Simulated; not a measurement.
**N_O in HfO2 (P2_1/c), charge −1**

Wanted: the geometry of N_O at charge −1 in HfO2 (P2_1/c), and the states that it brings. We take a cell of 96 host atoms with 1 O taken out and 1 N put in.

Method: plane-wave PAW DFT, r2SCAN; relaxation and single points of a defect supercell at fixed charge in a uniform background.

### Step 1. Set-up

The cell holds 96 atoms: 32 Hf, 63 O and 1 N. Cell: a = 10.229 Å, b = 10.363 Å, c = 10.593 Å, α = 90.0°, β = 99.5°, γ = 90.0°. It derives from HfO2 (space group P2_1/c). Nearest the centre at fractional (0.535, 0.583, 0.422): N84 at 0.00 Å, Hf73 at 2.04 Å, Hf2 at 2.05 Å, Hf88 at 2.14 Å, O91 at 2.53 Å, O22 at 2.57 Å, O93 at 2.79 Å, O81 at 2.79 Å. The cell carries charge −1.

The host's dielectric constants go in as inputs: principal values (4.69, 5.07, 5.10) for the electrons alone, principal values (14.94, 18.84, 20.97) with the ions, from a response run on this crystal (DFPT, PBEsol) at that run's own cell.

The cell's shortest repeat is 10.2 Å.

### Step 2. Geometry, r2SCAN

Each atom starts 0.05 Å or so off its site in a random direction. Forces are taken at one point at (¼, ¼, ¼). The cell holds 1 electron more than the neutral one, with a uniform background that keeps it neutral on the whole.

qm1.relax/input.yaml

```yaml
crystal:
  lattice:
    - [10.2294522, 0.0, 0.00878038]
    - [0.0, 10.36262891, 0.0]
    - [-1.75043947, 0.0, 10.44767384]
  atoms:
    - { symbol: Hf, position: [0.13808868, 0.22908634, 0.35413073] }
    - { symbol: Hf, position: [0.36191132, 0.47908634, 0.39586927] }
    - { symbol: Hf, position: [0.36191132, 0.27091366, 0.14586927] }
    - { symbol: Hf, position: [0.13808868, 0.02091366, 0.10413073] }
    - { symbol: O, position: [0.22399851, 0.37118579, 0.48921099] }
    - { symbol: O, position: [0.27600149, 0.12118579, 0.26078901] }
    - { symbol: O, position: [0.27600149, 0.12881421, 0.01078901] }
    - { symbol: O, position: [0.22399851, 0.37881421, 0.23921099] }
    - { symbol: O, position: [0.03497133, 0.16673775, 0.17213158] }
    - { symbol: O, position: [0.46502867, 0.41673775, 0.07786842] }
    - { symbol: O, position: [0.46502867, 0.33326225, 0.32786842] }
    - { symbol: O, position: [0.03497133, 0.08326225, 0.42213158] }
    - { symbol: Hf, position: [0.13808868, 0.22908634, 0.85413073] }
    - { symbol: Hf, position: [0.36191132, 0.47908634, 0.89586927] }
    - { symbol: Hf, position: [0.36191132, 0.27091366, 0.64586927] }
    - { symbol: Hf, position: [0.13808868, 0.02091366, 0.60413073] }
    - { symbol: O, position: [0.22399851, 0.37118579, 0.98921099] }
    - { symbol: O, position: [0.27600149, 0.12118579, 0.76078901] }
    - { symbol: O, position: [0.27600149, 0.12881421, 0.51078901] }
    - { symbol: O, position: [0.22399851, 0.37881421, 0.73921099] }
    - { symbol: O, position: [0.03497133, 0.16673775, 0.67213158] }
    - { symbol: O, position: [0.46502867, 0.41673775, 0.57786842] }
    - { symbol: O, position: [0.46502867, 0.33326225, 0.82786842] }
    - { symbol: O, position: [0.03497133, 0.08326225, 0.92213158] }
    - { symbol: Hf, position: [0.13808868, 0.72908634, 0.35413073] }
    - { symbol: Hf, position: [0.36191132, 0.97908634, 0.39586927] }
    - { symbol: Hf, position: [0.36191132, 0.77091366, 0.14586927] }
    - { symbol: Hf, position: [0.13808868, 0.52091366, 0.10413073] }
    - { symbol: O, position: [0.22399851, 0.87118579, 0.48921099] }
    - { symbol: O, position: [0.27600149, 0.62118579, 0.26078901] }
    - { symbol: O, position: [0.27600149, 0.62881421, 0.01078901] }
    - { symbol: O, position: [0.22399851, 0.87881421, 0.23921099] }
    - { symbol: O, position: [0.03497133, 0.66673775, 0.17213158] }
    - { symbol: O, position: [0.46502867, 0.91673775, 0.07786842] }
    - { symbol: O, position: [0.46502867, 0.83326225, 0.32786842] }
    - { symbol: O, position: [0.03497133, 0.58326225, 0.42213158] }
    - { symbol: Hf, position: [0.13808868, 0.72908634, 0.85413073] }
    - { symbol: Hf, position: [0.36191132, 0.97908634, 0.89586927] }
    - { symbol: Hf, position: [0.36191132, 0.77091366, 0.64586927] }
    - { symbol: Hf, position: [0.13808868, 0.52091366, 0.60413073] }
    - { symbol: O, position: [0.22399851, 0.87118579, 0.98921099] }
    - { symbol: O, position: [0.27600149, 0.62118579, 0.76078901] }
    - { symbol: O, position: [0.27600149, 0.62881421, 0.51078901] }
    - { symbol: O, position: [0.22399851, 0.87881421, 0.73921099] }
    - { symbol: O, position: [0.03497133, 0.66673775, 0.67213158] }
    - { symbol: O, position: [0.46502867, 0.91673775, 0.57786842] }
[... 2 lines left out ...]
    - { symbol: Hf, position: [0.63808868, 0.22908634, 0.35413073] }
    - { symbol: Hf, position: [0.86191132, 0.47908634, 0.39586927] }
    - { symbol: Hf, position: [0.86191132, 0.27091366, 0.14586927] }
    - { symbol: Hf, position: [0.63808868, 0.02091366, 0.10413073] }
[... 8 lines left out ...]
    - { symbol: Hf, position: [0.63808868, 0.22908634, 0.85413073] }
    - { symbol: Hf, position: [0.86191132, 0.47908634, 0.89586927] }
    - { symbol: Hf, position: [0.86191132, 0.27091366, 0.64586927] }
    - { symbol: Hf, position: [0.63808868, 0.02091366, 0.60413073] }
[... 8 lines left out ...]
    - { symbol: Hf, position: [0.63808868, 0.72908634, 0.35413073] }
    - { symbol: Hf, position: [0.86191132, 0.97908634, 0.39586927] }
    - { symbol: Hf, position: [0.86191132, 0.77091366, 0.14586927] }
    - { symbol: Hf, position: [0.63808868, 0.52091366, 0.10413073] }
[... 7 lines left out ...]
    - { symbol: "N", position: [0.53497133, 0.58326225, 0.42213158] }
    - { symbol: Hf, position: [0.63808868, 0.72908634, 0.85413073] }
    - { symbol: Hf, position: [0.86191132, 0.97908634, 0.89586927] }
    - { symbol: Hf, position: [0.86191132, 0.77091366, 0.64586927] }
    - { symbol: Hf, position: [0.63808868, 0.52091366, 0.60413073] }
    - { symbol: O, position: [0.72399851, 0.87118579, 0.98921099] }
    - { symbol: O, position: [0.77600149, 0.62118579, 0.76078901] }
    - { symbol: O, position: [0.77600149, 0.62881421, 0.51078901] }
    - { symbol: O, position: [0.72399851, 0.87881421, 0.73921099] }
    - { symbol: O, position: [0.53497133, 0.66673775, 0.67213158] }
    - { symbol: O, position: [0.96502867, 0.91673775, 0.57786842] }
    - { symbol: O, position: [0.96502867, 0.83326225, 0.82786842] }
    - { symbol: O, position: [0.53497133, 0.58326225, 0.92213158] }
  host:
    repeats: [2, 2, 2]
    atoms:
      - { symbol: Hf, position: [0.27617736, 0.45817268, 0.70826145] }
      - { symbol: Hf, position: [0.72382264, 0.95817268, 0.79173855] }
      # ... 10 more atoms of the perfect host
total_charge: -1
basis:
  ecutwfc: 500
  xc_grid: 2
hamiltonian:
  xc: r2scan
  pseudopotentials: { kind: paw, paw: { folder: soft_1 } }
kpoints:
  mp_grid: { grid: [1, 1, 1], shift: [0.25, 0.25, 0.25] }
scf:
  occupations: { method: fixed }
  max_iter: 80
output:
  forces: true
  charged_corrections:
    epsilon: [[5.04, 0.0, 0.14], [0.0, 5.07, 0.0], [0.14, 0.0, 4.75]]
    static_epsilon: [[20.65, 0.0, 1.35], [0.0, 18.84, 0.0], [1.35, 0.0, 15.26]]
    defect_position: [0.534971, 0.583262, 0.422132]
relax:
  f_tol: 0.02
  max_steps: 80
  random_displacement: { amplitude: 0.05, seed: 2918 }
checkpoint:
  write: "../qm1.relax.run"
  compress: false
  write_wavefunctions: true
  write_every: 100000
```

Command:

```
$ dft run input.yaml --threads 6 --pin off --max-ram 37683MiB --backend cuda --events-out ev --progress --plain --runs-dir out
```

Numbers of over 12 decimals in the logs are rounded to 6 here.

What it wrote:

```text
[... repeated set-up lines and file paths are left out, and long positions are rounded to six places ...]
Engine: dft, x86_64-unknown-linux-gnu
Pseudopotentials: kind: paw
Pseudopotential: Hf, paw, valence charge 26, recommended cutoff 500 eV (meta_gga), soft_1/Hf.paw
Pseudopotential: O, paw, valence charge 6, recommended cutoff 500 eV (meta_gga), soft_1/O.paw
Pseudopotential: N, paw, valence charge 5, recommended cutoff 500 eV (meta_gga), soft_1/N.paw
Functional definition: r2SCAN
  parameter k0 = 0.174
  parameter k1 = 0.065
  parameter a1 = 4.9479
  exchange = r2scan_x(k0 = k0, k1 = k1, a1 = a1)
  correlation = r2scan_c
device memory: the entry about to start is reckoned to put 7.3 GiB on a device that reports 65.7 GiB free
GPU FFT provider: cuFFT
GPU libraries: cuBLAS 13.8.2, cuFFT 12.4.0, cuSOLVER 12.3.4
Crystal: 96 atoms, lattice volume = 1107.655 Å³
Basis set: ecut = 500 eV, 28081 PW (Γ), exchange–correlation on 150×160×160 points (8 copies of the dense FFT grid, shifted against one another)
Bands: 730, of which v1, the nominal top of the filled ones, is band 608 counted from 1 (607 counted from 0)
Symmetry: 1 space group operations
k-points: 1
Non-local potential: Hf, projectors of the file, l = 0: 3, l = 1: 2, l = 2: 2, l = 3: 3
Non-local potential: O, projectors of the file, l = 0: 2, l = 1: 2, l = 2: 1
Non-local potential: N, projectors of the file, l = 0: 2, l = 1: 2, l = 2: 1
PAW form: soft (Blöchl's): semilocal exchange-correlation on the pseudo side does not see the compensation charge
PAW frozen core: Hf, regenerated for the run's functional (the file was generated under x = pbe(κ = 0.804, μ = 0.219515), c = pbe(β = 0.066725))
PAW frozen core: O, regenerated for the run's functional (the file was generated under x = pbe(κ = 0.804, μ = 0.219515), c = pbe(β = 0.066725))
PAW frozen core: N, regenerated for the run's functional (the file was generated under x = pbe(κ = 0.804, μ = 0.219515), c = pbe(β = 0.066725))
PAW one-centre angular grid: Hf, 974 points (default); XC on 224 Gauss nodes
PAW one-centre angular grid: O, 302 points (default); XC on 160 Gauss nodes
PAW one-centre angular grid: N, 302 points (default); XC on 160 Gauss nodes
Initial density: superposition of atomic densities (chi_scale 0.1, normalization cell, long waves kept (reshape's long-wave potential 0.17 eV rms))
Initial wavefunctions: pseudopotential atomic-orbital guess
GPU buffer pool allocated for 480000 grid points (all kernels)
GPU transforms: local potential: pruned to the plane-wave sphere, on 75×75×80; band sums: pruned to the plane-wave sphere, on 75×80×80
Functional: x = r2scan, c = r2scan; τ floored in thin density (d = 2e-4 eV/Å³)
SCF iter   1: F=—  HF=-539876.222539 eV  |F-HF|=—  |Δ(HF+E_count)|=         —  Δρ=8.86e-2  dr2=7.74e1  dr2_τ=5.88e0  ethr=3.10e-3  ⟨swp⟩=4.0  Hψ=1967  notcnv=0  defer=118
preconditioner: auto → Resta (q_TF=auto, 2.771 Å⁻¹)  ε∞=4.6  [insulator: Δε(μ)=3.791 eV  Ē_g=19.973 eV  n_scr=414 (ndim 8)  ℏωp=37.9 eV  f_vac=0.008  ε∞_Penn≈4.6]
SCF iter   2: F=—  HF=-539867.421865 eV  |F-HF|=—  |Δ(HF+E_count)|=    8.80e0  Δρ=4.43e-2  dr2=1.97e1  dr2_τ=1.49e0  ethr=3.10e-3  ⟨swp⟩=2.0  Hψ=1423  notcnv=0  defer=120
SCF iter   3: F=—  HF=-539866.831858 eV  |F-HF|=—  |Δ(HF+E_count)|=   5.90e-1  Δρ=2.22e-2  dr2=4.85e0  dr2_τ=5.07e-1  ethr=1.62e-3  ⟨swp⟩=2.0  Hψ=1251  notcnv=0  defer=118
SCF iter   4: F=—  HF=-539865.731321 eV  |F-HF|=—  |Δ(HF+E_count)|=    1.10e0  Δρ=7.42e-3  dr2=4.88e-1  dr2_τ=6.60e-2  ethr=3.99e-4  ⟨swp⟩=3.0  Hψ=1426  notcnv=0  defer=120
SCF iter   5: F=—  HF=-539865.911857 eV  |F-HF|=—  |Δ(HF+E_count)|=   1.81e-1  Δρ=3.08e-3  dr2=1.21e-1  dr2_τ=1.79e-2  ethr=4.01e-5  ⟨swp⟩=3.0  Hψ=1038  notcnv=0  defer=120
SCF iter   6: F=—  HF=-539865.875390 eV  |F-HF|=—  |Δ(HF+E_count)|=   3.65e-2  Δρ=6.48e-4  dr2=5.39e-3  dr2_τ=6.05e-4  ethr=9.95e-6  ⟨swp⟩=2.0  Hψ=1421  notcnv=0  defer=120
SCF iter   7: F=—  HF=-539865.884976 eV  |F-HF|=—  |Δ(HF+E_count)|=   9.59e-3  Δρ=3.58e-4  dr2=1.45e-3  dr2_τ=1.51e-4  ethr=4.43e-7  ⟨swp⟩=3.0  Hψ=1227  notcnv=0  defer=120
SCF iter   8: F=—  HF=-539865.885552 eV  |F-HF|=—  |Δ(HF+E_count)|=   5.76e-4  Δρ=2.01e-4  dr2=3.91e-4  dr2_τ=4.89e-5  ethr=1.20e-7  ⟨swp⟩=3.0  Hψ=1238  notcnv=0  defer=120
SCF iter   9: F=—  HF=-539865.885086 eV  |F-HF|=—  |Δ(HF+E_count)|=   4.66e-4  Δρ=7.02e-5  dr2=5.63e-5  dr2_τ=4.45e-6  ethr=3.22e-8  ⟨swp⟩=3.0  Hψ=1230  notcnv=0  defer=120
SCF iter  10: F=—  HF=-539865.885101 eV  |F-HF|=—  |Δ(HF+E_count)|=   1.53e-5  Δρ=3.48e-5  dr2=1.01e-5  dr2_τ=1.96e-6  ethr=8.22e-10  ⟨swp⟩=5.0  Hψ=2588  notcnv=0
SCF iter  11: F=-539865.885102 eV  HF=-539865.885103 eV  |F-HF|=1.78e-6  |Δ(HF+E_count)|=   1.82e-6  Δρ=1.59e-5  dr2=2.71e-6  dr2_τ=3.95e-7  ethr=8.22e-10  ⟨swp⟩=4.0  Hψ=2558  notcnv=0
SCF 1 converged in 11 iterations: F = -539865.885102 eV  dr2 = 2.71e-6
  greatest PAW one-centre occupation: 0.999 electrons in one spin orbital (limit 2), on the Hf atom at site 26 (counted from 0), in its partial waves of l = 3
relax step   1: F+E_penalty+E_count = -539865.88510150 eV  Δ(F+E_penalty+E_count) = +0.000e0 eV  max|allowed force component| = 2.582e0 eV/Å  Δτ_max = 0.0000 Å  (11 SCF iters, dr2 threshold 1.00e-5 eV, accepted)
[... the SCF cycles and remarks between the steps are left out from here to the last step ...]
relax step   2: F+E_penalty+E_count = -539867.64713791 eV  Δ(F+E_penalty+E_count) = -1.762e0 eV  max|allowed force component| = 1.360e0 eV/Å  Δτ_max = 0.1603 Å  (7 SCF iters, dr2 threshold 1.00e-4 eV, accepted)
relax step   3: F+E_penalty+E_count = -539868.31755625 eV  Δ(F+E_penalty+E_count) = -6.704e-1 eV  max|allowed force component| = 5.630e-1 eV/Å  Δτ_max = 0.0590 Å  (6 SCF iters, dr2 threshold 1.00e-4 eV, accepted)
relax step   4: F+E_penalty+E_count = -539868.47940748 eV  Δ(F+E_penalty+E_count) = -1.619e-1 eV  max|allowed force component| = 4.519e-1 eV/Å  Δτ_max = 0.0489 Å  (6 SCF iters, dr2 threshold 5.43e-5 eV, accepted)
relax step   5: F+E_penalty+E_count = -539868.48840744 eV  Δ(F+E_penalty+E_count) = -9.000e-3 eV  max|allowed force component| = 3.472e-2 eV/Å  Δτ_max = 0.0125 Å  (5 SCF iters, dr2 threshold 3.50e-5 eV, accepted)
relax step   6: F+E_penalty+E_count = -539868.48840901 eV  Δ(F+E_penalty+E_count) = -1.570e-6 eV  max|allowed force component| = 3.490e-2 eV/Å  Δτ_max = 0.0000 Å  (4 SCF iters, accepted)
SCF iter   1: F=—  HF=-539868.481198 eV  |F-HF|=—  |Δ(HF+E_count)|=         —  Δρ=3.20e-4  dr2=6.60e-4  dr2_τ=7.58e-3  ethr=1.04e-6  ⟨swp⟩=5.0  Hψ=1676  notcnv=0  defer=120
SCF iter   2: F=—  HF=-539868.482430 eV  |F-HF|=—  |Δ(HF+E_count)|=   1.23e-3  Δρ=1.63e-4  dr2=1.51e-4  dr2_τ=1.42e-5  ethr=5.42e-8  ⟨swp⟩=2.0  Hψ=1412  notcnv=0  defer=115
SCF iter   3: F=—  HF=-539868.488891 eV  |F-HF|=—  |Δ(HF+E_count)|=   6.46e-3  Δρ=4.28e-5  dr2=1.13e-5  dr2_τ=1.50e-6  ethr=1.24e-8  ⟨swp⟩=2.0  Hψ=1194  notcnv=0  defer=114
SCF iter   4: F=—  HF=-539868.488896 eV  |F-HF|=—  |Δ(HF+E_count)|=   5.10e-6  Δρ=1.66e-5  dr2=2.28e-6  dr2_τ=2.88e-7  ethr=9.27e-10  ⟨swp⟩=3.0  Hψ=1223  notcnv=0  defer=114
SCF iter   5: F=—  HF=-539868.488895 eV  |F-HF|=—  |Δ(HF+E_count)|=   1.07e-6  Δρ=5.88e-6  dr2=3.14e-7  dr2_τ=4.34e-8  ethr=1.87e-10  ⟨swp⟩=3.0  Hψ=1596  notcnv=0  defer=114
SCF iter   6: F=-539868.488895 eV  HF=-539868.488895 eV  |F-HF|=1.92e-8  |Δ(HF+E_count)|=   1.46e-8  Δρ=3.12e-6  dr2=7.82e-8  dr2_τ=6.43e-9  ethr=8.22e-12  ⟨swp⟩=5.0  Hψ=2955  notcnv=0
SCF 7 converged in 6 iterations: F = -539868.488895 eV  dr2 = 7.82e-8
relax step   7: F+E_penalty+E_count = -539868.48889485 eV  Δ(F+E_penalty+E_count) = -4.858e-4 eV  max|allowed force component| = 1.497e-2 eV/Å  Δτ_max = 0.0042 Å  (6 SCF iters, accepted)
NSCF: frozen V_eff on 1 k-points
the band table was solved once a step of the walk had ended and its energy, with any forces and stress, was formed, with the checks that follow a solve (3109 applications of the Hamiltonian). They found nothing against the state; [...]
iter 1 solved again at ethr=6.43e-12 eV; its pass at ethr=3.10e-3 eV (dr2=7.82e-8 eV) is discarded
SCF iter   1: F=—  HF=-539868.488895 eV  |F-HF|=—  |Δ(HF+E_count)|=         —  Δρ=3.12e-6  dr2=7.82e-8  dr2_τ=6.43e-9  ethr=6.43e-12  ⟨swp⟩=2.0  Hψ=2634  notcnv=0
SCF iter   2: F=-539868.488895 eV  HF=-539868.488895 eV  |F-HF|=1.20e-8  |Δ(HF+E_count)|=   1.99e-8  Δρ=1.88e-6  dr2=3.23e-8  dr2_τ=1.52e-9  ethr=6.43e-12  ⟨swp⟩=4.0  Hψ=2528  notcnv=0
SCF 8 converged in 2 iterations: F = -539868.488895 eV  dr2 = 3.23e-8
NSCF: frozen V_eff on 1 k-points
the band table was solved once a step of the walk had ended and its energy, with any forces and stress, was formed, with the checks that follow a solve (2270 applications of the Hamiltonian). They found nothing against the state; [...]
SCF converged after 2 iterations
Free energy (F): -539868.488895 eV
Harris-Foulkes:  -539868.488895 eV  (|F-HF|=1.20e-8)
Internal energy: -539868.488895 eV  (E = F + TS)
E sigma→0 (E₀):  -539868.488895 eV
Fermi energy:    13.417362 eV
--- Per-component energies (eV) ---
  E_band       = -2220.106409
  E_kinetic    = 23847.131544
  E_local      = -236568.110069  (includes V_loc(G=0)·N_el)
  E_nonlocal   = 5259.252237
  E_hartree    = 112492.906302
  E_xc         = -12631.859282
  E_vxc        = -15545.163749  (∫ρ·V_xc dr)
  E_paw        = -257675.324216  (= ΣΔE_a)
  E_vpaw       = -5058.686702  (= ΣTr[D̂ρ^β])
  E_aug_tail   = 0.019947  (compensation charges beyond the density's cutoff)
  E_vtau       = 859.636235  (kinetic-family band-sum trace: ∫τ·v_τ [+ j·A + Jᵃ·Aᵃ] dr)
  E_ewald      = -174600.753233
  E_core_change = 8.247876  (= ΣΔE_core)
  E_smearing   = -0.000000  (= −TS)
  E_closure    = 0.000000  (closes the sum)
  E_deformation_potential = -22.199481  (in the stress; not in F)
  Σ components = -539868.488895   (vs F -539868.488895, Δ=0.00e0)
--- Forces (eV/Å), atoms counted from 1 ---
  atom   1  Hf     0.00069783    -0.00036594     0.00118168
  atom   2  Hf     0.01116588     0.01062288    -0.00435643
  [... 8 atoms left out ...]
  atom  11  O     -0.00155686    -0.00081377    -0.00108773
  [... 10 atoms left out ...]
  atom  22  O     -0.00140109     0.00046023    -0.00135479
  [... 12 atoms left out ...]
  atom  35  O     -0.00330590     0.00062050    -0.00027110
  [... 37 atoms left out ...]
  atom  73  Hf    -0.00160053     0.00002020     0.00011152
  [... 7 atoms left out ...]
  atom  81  O     -0.00093683     0.00099575     0.00126230
  [... 2 atoms left out ...]
  atom  84  N     -0.00961458    -0.01495269     0.01104824
  [... 3 atoms left out ...]
  atom  88  Hf     0.00066085     0.00470483    -0.00400785
  [... 2 atoms left out ...]
  atom  91  O     -0.00129621     0.00134300     0.00094866
  [... 1 atom left out ...]
  atom  93  O      0.00126005    -0.00026971    -0.00119370
  [... 3 atoms left out ...]
  max |Σ_I F_I| component: 4.49e-3 eV/Å
--- Charged-cell corrections in eV (Makov–Payne, q = -1.000 e, ε = [[20.650, 0.000, 1.350], [0.000, 18.840, 0.000], [1.350, 0.000, 15.260]]) ---
  F (periodic)     = -539868.488895  (uncorrected; the corrections below are reported, never added to it)
  E_corr1          = +0.108513  (monopole, q²α_M/2ε̄L, of the cell on which ε is isotropic)
  F Makov-Payne    = -539868.380381  (F + E_corr1; no measured alignment; for a localised charge, not one spread in a band: unchecked)
  no potential alignment in this run, which stands beside a crystal: run the host's input off dft write-host-input, and read the two finished runs by dft place-levels (neither reads a slab, a wire or a sheet, whose cell leaves a vacuum)
--- Band table (eV) ---
  k-point 0: bands = ["-49.4134", "-49.4103", "-49.4074", "-49.4048", [... 722 left out ...] "21.8519", "21.8611", "21.8868", "21.9848"]
--- Relaxed structure (7 steps of the walk, 7 accepted, 0 SCFs on fresh bases) ---
  F+E_penalty+E_count = -539868.48889485 eV   max|allowed force component| = 1.497e-2 eV/Å
  atoms:
    - { symbol: Hf, position: [0.137879, 0.230849, 0.354639] }
    - { symbol: Hf, position: [0.366598, 0.481977, 0.397165] }
    [... 8 atoms left out ...]
    - { symbol: O, position: [0.461815, 0.327959, 0.329548] }
    [... 10 atoms left out ...]
    - { symbol: O, position: [0.462951, 0.416132, 0.581501] }
    [... 12 atoms left out ...]
    - { symbol: O, position: [0.464058, 0.836371, 0.325161] }
    [... 37 atoms left out ...]
    - { symbol: Hf, position: [0.635638, 0.725927, 0.355203] }
    [... 7 atoms left out ...]
    - { symbol: O, position: [0.536435, 0.672693, 0.166135] }
    [... 2 atoms left out ...]
    - { symbol: N, position: [0.536883, 0.581952, 0.420164] }
    [... 3 atoms left out ...]
    - { symbol: Hf, position: [0.633532, 0.523848, 0.598704] }
    [... 2 atoms left out ...]
    - { symbol: O, position: [0.783835, 0.629046, 0.512554] }
    [... 1 atom left out ...]
    - { symbol: O, position: [0.533523, 0.667212, 0.675405] }
    [... 3 atoms left out ...]
```

Elapsed: 20 s, on 1 × NVIDIA H100 80GB HBM3 with 6 threads of AMD EPYC 7R13 (Zen 3), shared host; peak memory 2.8 GiB.

The steps of the relaxation:

```tsv
step	energy less that of the first step (eV)	largest force component (eV/Å)
1	0.0000	2.5821
2	-1.7620	1.3605
3	-2.4325	0.5630
4	-2.5943	0.4519
5	-2.6033	0.0347
6	-2.6033	0.0349
7	-2.6038	0.0150
```

The atoms that moved most (Å, from the sites as typed, ahead of the random displacement, the mean shift of all atoms taken out):

```tsv
atom	dx	dy	dz	length
O81	0.032	0.060	-0.064	0.093
O91	0.084	0.000	0.018	0.085
Hf88	-0.031	0.028	-0.058	0.071
O11	-0.029	-0.057	0.017	0.066
Hf2	0.052	0.028	0.013	0.061
O80	0.032	0.039	-0.017	0.053
O22	-0.021	-0.008	0.037	0.043
O35	0.001	0.030	-0.029	0.042
```

The largest force component ends at 0.0150 eV/Å, within the tolerance of 0.02 eV/Å. The energy fell by 2.60 eV, counted from the randomly displaced start.

Neighbours of N84 at the end:

```tsv
atom	distance (Å)
Hf73	1.987
Hf2	2.007
Hf88	2.074
O91	2.601
O22	2.621
O81	2.850
O93	2.850
O11	2.863
O35	2.876
```

[end of part 1 of 2]

[Logs are printed without paths, hosts, clocks, repeated set-up lines and the standing remarks that a program may print on its own settings, such as how far it seeks lower states.]

[Hosts, paths, dates, database ids (printed as entryN), source tags and the programs' standing remarks are cut or masked in the printed files.]

[A defect's name tells the site on which it was built; relaxed atoms can leave that site.]

[For some hosts the program warned that the k-mesh of the response run may be too coarse for force constants and the static dielectric constant; such warnings are not shown here.]
